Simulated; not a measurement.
# Second-order optical response of BeS

How strongly does BeS double the frequency of light? The cell comes from an older database entry, whose edges can differ from later determinations, mostly by under a per cent.

Main program and level: unnamed code; DFT, PBE, plane-wave PAW, default files, scalar-relativistic, independent-particle optical response without local fields.

The database entry behind the starting cell differs from later determinations by our own check (0.1 to 0.3 % short, probably kX units), so it need not match the best structure at ambient conditions.

**1. The starting structure**

It takes space group F-43m (No. 216, cubic). The conventional cell has a = 4.850 Å, b = 4.850 Å, c = 4.850 Å, α = 90.00°, β = 90.00°, γ = 90.00°. Nearest to S lie 4 Be at 2.10 Å. Nearest to Be lie 4 S at 2.10 Å. Farther neighbours and most contacts between anions are not listed.

**2. Ground state and bands**

The self-consistent density comes first; it also tells whether there is a gap, which decides the occupations and the need for a Drude term.

This step: DFT, PBE, plane-wave PAW, default files, scalar-relativistic, ground state.

input.yaml

```yaml
crystal:
  lattice:
    - [0.0, 2.425, 2.425]
    - [2.425, 0.0, 2.425]
    - [2.425, 2.425, 0.0]
  atoms:
    - { symbol: S, position: [0.75, 0.75, 0.75] }
    - { symbol: Be, position: [0.0, 0.0, 0.0] }
kpoints:
  mp_grid: { grid: [8, 8, 8] }
  band_path:
    path:
      - [[0.0, 0.0, 0.0], [0.5, 0.0, 0.5], [0.5, 0.25, 0.75], [0.375, 0.375, 0.75], [0.0, 0.0, 0.0], [0.5, 0.5, 0.5], [0.625, 0.25, 0.625], [0.5, 0.25, 0.75], [0.5, 0.5, 0.5], [0.375, 0.375, 0.75]]
      - [[0.625, 0.25, 0.625], [0.5, 0.0, 0.5]]
    npoints: 7
scf:
  occupations: { method: fermi_dirac, width: 0.05 }
  n_extra_bands: 6
hamiltonian:
  xc: pbe
  pseudopotentials: { kind: paw }
output:
  forces: true
  stress: true
  populations: true
  write_bands: true
```

Command:

```console
$ dft run input.yaml --threads 2 --pin off --max-ram 5120MiB --backend cpu --events-out ev --progress --plain --runs-dir out
```

Numbers of over 12 decimals in the logs are rounded to 6 here.

Log:

```text
[...]
Crystal: 2 atoms, lattice volume = 28.521 Å³
Basis set: ecut = 420 eV, 537 PW (Γ), exchange–correlation on 48×48×48 points (8 copies of the dense FFT grid, shifted against one another)
Bands: 10, of which v1, the nominal top of the filled ones, is band 4 counted from 1 (3 counted from 0)
[...]
Space group: F-43m (ITA 216), of the structure as read, at distance tolerance 3.1e-5 Å
k-points: 29 of 512 (time reversal used)
[...]
preconditioner: auto → none  [insulator: Δε(μ)=3.109 eV  Ē_g=14.675 eV  σ=0.050 eV  W_gap=1.00  n_scr=0 (ndim 8)  ℏωp=19.7 eV  f_vac=0.000  D(μ)=0.00/eV (n_scr^D=0)  ε∞_Penn≈2.8]
[...]
SCF 1 converged in 6 iterations: F = -996.963258 eV  dr2 = 2.55e-10
[...]
SCF converged after 6 iterations
Free energy (F): -996.963258 eV
[...]
Fermi energy:    6.898035 eV
[...]
```

The job ended after 1.2 s (2 threads of Arm Neoverse V1, shared host; peak memory 0.27 GiB; 2.2 s of CPU time).

Read-outs, printed or worked out from the files:

| Property | Result |
| --- | --- |
| free energy | -996.9633 eV |
| Fermi energy | 6.898 eV |
| gap by band count | 3.110 eV |
| electrons | 8 |
| symmetry operations | 24 |
| pressure | 1.545 GPa |
| gap on the k-mesh | 3.110 eV |
| volume | 28.52 Å³ |
| gap on the path | 3.110 eV |
| least direct gap on the path | 5.652 eV |

There is a gap, 3.11 eV on the path. The cell is left with a pressure of 1.5 GPa, as it stands unrelaxed at this level.

**3. Spectrum**

With the density converged, the vertical transitions are summed over the zone.

This step: DFT, PBE, plane-wave PAW, default files, scalar-relativistic, independent-particle optical response without local fields.

input.yaml, the sections that differ from step 2:

```yaml
kpoints:
  mp_grid: { grid: [8, 8, 8] }
scf:
  occupations: { method: fixed }
output:
  optics:
    e_range: [0, 20]
    de: 0.05
    sigma: 0.15
    nscf_kmesh: { grid: [11, 11, 11] }
    bands: auto
# crystal, hamiltonian: as in step 2
```

Log:

```text
[...]
Crystal: 2 atoms, lattice volume = 28.521 Å³
Basis set: ecut = 420 eV, 537 PW (Γ)
Bands: 8, of which v1, the nominal top of the filled ones, is band 4 counted from 1 (3 counted from 0)
Symmetry: 24 space group operations
[...]
k-points: 29 of 512 (time reversal used)
[...]
SCF iter   1: F=—  HF=-996.963703 eV  |F-HF|=—  |Δ(HF+E_count)|=         —  Δρ=7.53e-4  dr2=1.55e-4  ethr=1.77e-3  ⟨swp⟩=4.6  Hψ=1674  notcnv=0  defer=43
[...]
SCF iter   8: F=-996.963261 eV  HF=-996.963261 eV  |F-HF|=1.14e-12  |Δ(HF+E_count)|=  6.25e-12  Δρ=5.71e-8  dr2=1.22e-12  ethr=1.00e-12  ⟨swp⟩=3.9  Hψ=958  notcnv=0
SCF 1 converged in 8 iterations: F = -996.963261 eV  dr2 = 1.22e-12
[...]
NSCF: frozen V_eff on 56 k-points
[...]
output.optics: what the bands over the 23 summed would add to eps1, eps2 and the energy-loss function is held between a lower and an upper bound (6 Lanczos steps). eps1, eps2 and their loss function (loss_summed_bands) are given on every row as the summed bands alone make them. Along an axis, on a row where the two bounds hold the loss function to about 1 % of the greater of itself and 0.5 % of |1/eps|, its cell (loss_completed) is given, with the completed eps1 and eps2 that it is formed of (a cell that is left empty reads nan in the table and null in the record). The two bounds hold it so along every axis on all 401 rows up to 20.000 eV. [rest of the remark cut]
SCF converged after 8 iterations
Free energy (F): -996.963261 eV
[...]
Internal energy: -996.963261 eV  (E = F + TS)
E sigma→0 (E₀):  -996.963261 eV
Fermi energy:    5.339949 eV
[...]
--- Band table (eV; the first three rows and the last of 29) ---
[...]
```

It took 9.3 s on 2 threads; peak memory 0.42 GiB; 18 s of CPU time.

In the SCF lines HF is the Harris–Foulkes energy and dr2 the Hartree energy of the density residual, in eV; the loop may stop once dr2 is under the threshold and the program's other checks hold. Hψ counts applications of the Hamiltonian.

Numbers from this step:

| Property | Result |
| --- | --- |
| electronic dielectric constant ε∞, mean over x, y and z (by symmetry where fewer were run) | 5.724 |
| absorption onset, first axis (α over 10⁴ cm⁻¹, or the direct gap if that lies higher) | 5.652 eV |
| main peak of Im epsilon, first axis | 6.943 eV |
| least direct gap on the mesh | 5.652 eV |
| bands summed | 23 |
| spectra valid up to | 33.87 eV |
| program's estimate of the k-sum error in Im epsilon | 0.06 % |
| electrons in the f-sum | 6.939 |

Im ε, any direction against photon energy; read off at these points:

photon energy (eV), Im ε, any direction and a bar:
```
      5.0        0.0 
      5.5        0.4 
      6.0        9.2 ###########
      6.5       16.3 ####################
      7.0       24.5 ##############################
      7.5       14.1 #################
      8.0       10.9 #############
      8.5        8.5 ##########
      9.0        6.2 ########
      9.5        4.6 ######
     10.0        3.5 ####
     10.5        2.7 ###
     11.0        2.2 ###
     11.5        2.3 ###
     12.0        1.9 ##
     12.5        1.7 ##
     13.0        1.5 ##
     13.5        1.2 #
     14.0        1.0 #
     14.5        0.9 #
     15.0        0.8 #
     15.5        0.6 #
     16.0        0.6 #
     16.5        0.5 #
     17.0        0.5 #
     17.5        0.4 #
     18.0        0.4 
     18.5        0.3 
     19.0        0.3 
     19.5        0.4 
     20.0        0.4
```

The Im ε, any direction has its highest peak at 6.95 eV. 

**4. Second-order susceptibility**

The static χ(2) follows from first-order wave functions by the 2n+1 theorem, local fields included.

This step: DFT, PBE, plane-wave PAW, default files, scalar-relativistic, static second-order response by perturbation theory.

input.yaml, the sections that differ from step 3:

```yaml
dielectric:
  raman: true
# crystal, kpoints, scf, hamiltonian: as in step 3
# output: removed
```

Log:

```text
[...]
Crystal: 2 atoms, lattice volume = 28.521 Å³
Basis set: ecut = 420 eV, 537 PW (Γ), exchange–correlation on 48×48×48 points (8 copies of the dense FFT grid, shifted against one another)
Bands: 8, of which v1, the nominal top of the filled ones, is band 4 counted from 1 (3 counted from 0)
[...]
k-points: 95 of 512 (irreducible under 4 space group operations, time reversal used)
[...]
SCF 1 converged in 7 iterations: F = -996.963258 eV  dr2 = 4.65e-12
[...]
DFPT response loops at Γ: preconditioner auto → none (the input reference at scf.mixing.eps_inf says where Resta's filter doesn't serve); β = 0.50; Broyden in place of MSR1
[...]
Bands: 5, of which v1, the nominal top of the filled ones, is band 4 counted from 1 (3 counted from 0)
k-points: 110
[...]
SCF 1 converged in 4 iterations: F = -996.963000 eV  dr2 = 5.79e-12
[...]
SCF converged after 7 iterations
Free energy (F): -996.963258 eV
[...]
Fermi energy:    5.339896 eV
[...]
ε∞ (high-frequency dielectric tensor):
[...]
solved inside a basis spanned on kpoints, on 10×10×10 k-points transformed towards the longest dipole: ε∞ is read to err by 1.3e-2, Z* by 6.4e-3 e (field_mesh: kpoints solves on kpoints); Z* is corrected for what the basis lacks
[...]
```

It took 42 s on 2 threads; peak memory 0.53 GiB.

This step gave:

- largest chi(2) component at low energy: 5.249 pm/V

Static second-order susceptibility; symmetry ties some of these components together. Chi2, by row:

```csv
component,χ(2) (pm/V),d (pm/V)
xyz,-5.25,-2.62
```

**5. Outcome**

```json
{
  "gap on the path": "3.11 eV",
  "least direct gap on the path": "5.65 eV",
  "electronic dielectric constant ε∞, mean over x, y and z (by symmetry where fewer were run) (independent particles)": "5.72",
  "absorption onset, first axis (α over 10⁴ cm⁻¹, or the direct gap if that lies higher)": "5.65 eV",
  "main peak of Im epsilon, first axis": "6.94 eV",
  "largest chi(2) component at low energy (second-order susceptibility)": "5.25 pm/V"
}
```

The largest component at low energy is 5.25 pm/V. In the base spectrum excitons and phonon-assisted transitions are missing, and so are local fields; PBE gaps are as a rule too small, which pulls the onset down and ε∞ up. In the base run ε includes the program's bounded estimate of what the bands above those summed add. Besides steps told in other documents, this task had 1 step that ran out of time; those not told in a step above aren't shown.

[Logs are printed without paths, hosts, clocks, repeated set-up lines and the standing remarks that a program may print on its own settings, such as how far it seeks lower states.]

[Hosts, paths, dates, database ids (printed as entryN), source tags and the programs' standing remarks are cut or masked in the printed files.]
